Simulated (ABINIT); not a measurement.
# LuBi2O4Cl (P4/mmm): G0W0 on several meshes in ABINIT, part 2 of 2

Wanted: mesh dependence and cost of G0W0 for LuBi2O4Cl (P4/mmm).

ABINIT 10.8.3; PBEsol and many-body steps on it, plane waves. Known limits of the many-body steps: not at the basis limit; exchange with frozen shells missing; no spin-orbit coupling; coarse k mesh.

So far. Step 4 (4×4×2): The gap on the mesh goes from 1.09 eV to 0.96 eV, a correction of −0.13 eV. Step 5 (Empty states on the mesh, 2×2×1 mesh, 123 bands): On this mesh the gap is 1.089 eV.

**7. 2×2×1**

This step: G0W0 on PBEsol, plane waves, norm-conserving pseudopotentials.

Contents of run.abi:

```
acell 3*1.0 Angstrom
rprim 
  3.823200000000 0.000000000000 0.000000000000
  0.000000000000 3.823200000000 0.000000000000
  0.000000000000 0.000000000000 8.856000000000
ntypat 4
znucl 71 83 17 8
natom 8
typat 1 2 2 3 4 4 4 4
xred 
  0.000000000000 0.000000000000 0.000000000000
  0.500000000000 0.500000000000 0.719300000000
  0.500000000000 0.500000000000 0.280700000000
  0.000000000000 0.000000000000 0.500000000000
  0.500000000000 0.000000000000 0.848000000000
  0.000000000000 0.500000000000 0.848000000000
  0.500000000000 0.000000000000 0.152000000000
  0.000000000000 0.500000000000 0.152000000000
pp_dirpath "pseudos"
pseudos "Lu.upf, Bi.upf, Cl.upf, O.upf"
ecut 46
ngkpt 2 2 1
nshiftk 1
shiftk 0 0 0
kptopt 1
chksymbreak 0
istwfk *1
occopt 1
irdwfk 1
optdriver 4
nband 113
gwcalctyp 0
ecutsigx 46
symsigma 1
nkptgw 2
kptgw 
  0.5000000000 0.5000000000 0.0000000000
  0.0000000000 0.0000000000 0.0000000000
bdgw 
  42 45
  41 45
ecuteps 3.6
irdscr 1
ppmodel 1
indata_prefix "in"
outdata_prefix "out"
tmpdata_prefix "tmp"
```

Started as:

```console
OMP_NUM_THREADS=1 mpirun -n 8 abinit run.abi > log
```

Numbers of over 12 decimals in the logs are rounded to 6 here.

The program printed:

```text
.Version 10.8.3 of ABINIT. v10.8.2 released Aug 2026.

 Symmetries : space group P4/m m m (#123); Bravais tP (primitive tetrag.)
[... echo of the input left out ...]
== DATASET  1 ==================================================================
-   mpi_nproc: 8, omp_nthreads: 1 (-1 if OMP is not activated)

--- !DatasetInfo
iteration_state: {dtset: 1, }
dimensions: {natom: 8, nkpt: 3, mband: 113, nsppol: 1, nspinor: 1, nspden: 1, mpw: 13050, }
cutoff_energies: {ecut:  46.0, pawecutdg:  -1.0, }
electrons: {nelect:   8.60000000E+01, charge:   0.00000000E+00, occopt:   1.00000000E+00, tsmear:   1.00000000E-02, }

 SIGMA: Calculation of the GW corrections

 Based on a program developped by R.W. Godby, V. Olevano, G. Onida, and L. Reining.
 Incorporated in ABINIT by V. Olevano, G.-M. Rignanese, and M. Torrent.
.Using double precision arithmetic ; gwpc =  8

[... cell and pseudopotentials left out ...]
--------------------------------------------------------------------------------

 ==== K-mesh for the wavefunctions ====
 Number of points in the irreducible wedge :     3
[... list of points left out ...]
 Together with 16 symmetry operations and time-reversal symmetry
 yields     4 points in the full Brillouin Zone.

 ==== Q-mesh for screening function ====
 Number of points in the irreducible wedge :     3
[... list of points left out ...]
 Together with 16 symmetry operations and time-reversal symmetry
 yields     4 points in the full Brillouin Zone.

 vcoul_init : cutoff-mode = AUXILIARY_FUNCTION
 q-points for optical limit:   1
     1)      0.000010    0.000020    0.000030
 setmesh: FFT mesh size selected  =    45x   45x  108
          total number of points  =       218700

 Number of electrons calculated from density =   86.0000; Expected =   86.0000
[...]
number of omega for Sigma on real axis              0
 max omega for Sigma on real axis  [eV]           0.00
 zcut for avoiding poles [eV]                     0.10

 EPSILON^-1 parameters (SCR file):
 dimension of the eps^-1 matrix on file            267
 dimension of the eps^-1 matrix used               267
 number of plane-waves for wavefunctions         12987
 number of bands                                   113
 number of q-points in IBZ                           3
 number of frequencies                               2
 number of real frequencies                          1
 number of imag frequencies                          1

 matrix elements of self-energy operator (all in [eV])

 Perturbative Calculation

--- !SelfEnergy_ee
iteration_state: {dtset: 1, }
kpoint     : [   0.500,    0.500,    0.000, ]
spin       : 1
KS_gap     :    3.651
QP_gap     :    3.816
Delta_QP_KS:    0.165
data: !SigmaeeData |
     Band     E0 <VxcDFT>   SigX SigC(E0)      Z dSigC/dE  Sig(E)    E-E0       E
       42   4.544 -20.291 -24.967   5.131   0.766  -0.305 -19.942   0.349   4.893
       43   5.369 -22.619 -27.713   5.952   0.770  -0.299 -21.958   0.660   6.030
       44   9.020 -13.626  -9.813  -2.799   0.814  -0.229 -12.801   0.826   9.845
[...]
--- !SelfEnergy_ee
iteration_state: {dtset: 1, }
kpoint     : [   0.000,    0.000,    0.000, ]
spin       : 1
KS_gap     :    1.474
QP_gap     :    1.496
Delta_QP_KS:    0.022
data: !SigmaeeData |
     Band     E0 <VxcDFT>   SigX SigC(E0)      Z dSigC/dE  Sig(E)    E-E0       E
[...]
44   6.458 -11.539  -7.991  -3.102   0.828  -0.208 -11.170   0.369   6.827
       45   9.198 -12.674  -8.953  -3.109   0.823  -0.215 -12.171   0.504   9.702

== END DATASET(S) ==============================================================
================================================================================

 -outvars: echo values of variables after computation  --------
           etotal      0.0000000000E+00
            nband         113
             nkpt           3
          spgroup         123
 [... the other variables as echoed above ...]

 Calculation completed.
```

It took 14 s on 8 MPI ranks of Arm Neoverse N1, shared host; peak memory 1.5 GiB; 1.8 min of CPU time.

This step gave:

- G0W0 gap on the points computed: 0.7970 eV
- starting gap on the mesh: 1.089 eV
- k of the valence top: 0.5, 0.5, 0
- k of the conduction bottom: 0, 0, 0
- Z at the valence top: 0.77
- Z at the conduction bottom: 0.828
- least direct G0W0 gap on the computed points: 1.496 eV

Against G0W0 in ABINIT (4×4×2 mesh, 113 bands, screening to 98 eV, Godby-Needs plasmon pole), the gap moves by −0.159 eV.

**8. The runs together**

Times are wall times on 8 MPI ranks of Arm Neoverse N1, shared host, good to a factor of about two. A run's time includes the screening step that it read.

```
  run   mesh  bands  screening cutoff (eV)  DFT gap (eV)  gap on the mesh (eV)  direct (eV)  ε∞ used     time
4×4×2  4×4×2    113                     98         1.089                 0.956        1.641     5.92  5.6 min
2×2×1  2×2×1    113                     98         1.089                 0.797        1.496     9.06     59 s
```

**9. What came out**

```
4×4×2        : 0.956 eV
2×2×1        : 0.797 eV
known limits : not at the basis limit; exchange with frozen shells missing; no spin-orbit coupling; coarse k mesh
```

2×2×1: −0.159 eV against 4×4×2. Bands and cutoff are finite, so the gap is not at the basis limit. The miss can reach some tenths of an eV and take either sign; the mesh is an error of its own. In the G0W0 runs levels were corrected at 2 k points alone, so a gap called «on the mesh» is the least over those, and an edge elsewhere would be missed. The 4×4×2 mesh is coarse for this cell, which bears on the long-range parts of exchange and screening. Where an edge is built on 6p states of lead, bismuth or thallium, scalar-relativistic gaps usually stand too wide, by a few tenths to over one eV. The norm-conserving file of at least one element keeps a d shell over frozen s and p shells of the same row. Exchange with those shells is missing from the self-energy, an error of 0.3 to 0.9 eV in cases checked, whose sign depends on which edge lies on those atoms. The many-body steps are scalar-relativistic: spin-orbit coupling is not in them.

[Paths, hosts, dates, memory and timing lines, banners, echoed tables and standing remarks are left out of the program output.]

[Logs are printed without paths, hosts, clocks, repeated set-up lines and the standing remarks that a program may print on its own settings, such as how far it seeks lower states.]

[Runs of the session that timed out or met a known fault of the program may be left out.]

[Hosts, paths, dates, database ids (printed as entryN), source tags and the programs' standing remarks are cut or masked in the printed files.]

[G0W0 gaps are taken among the corrected bands and points alone; a level outside them can change the order at an edge.]

[Where the unnamed code stands beside ABINIT at settings called matched, ABINIT's density can come from a denser mesh and the files from another edition; pairs whose starting gaps differed by over 0.03 eV were left out, so agreement reads better than it is.]
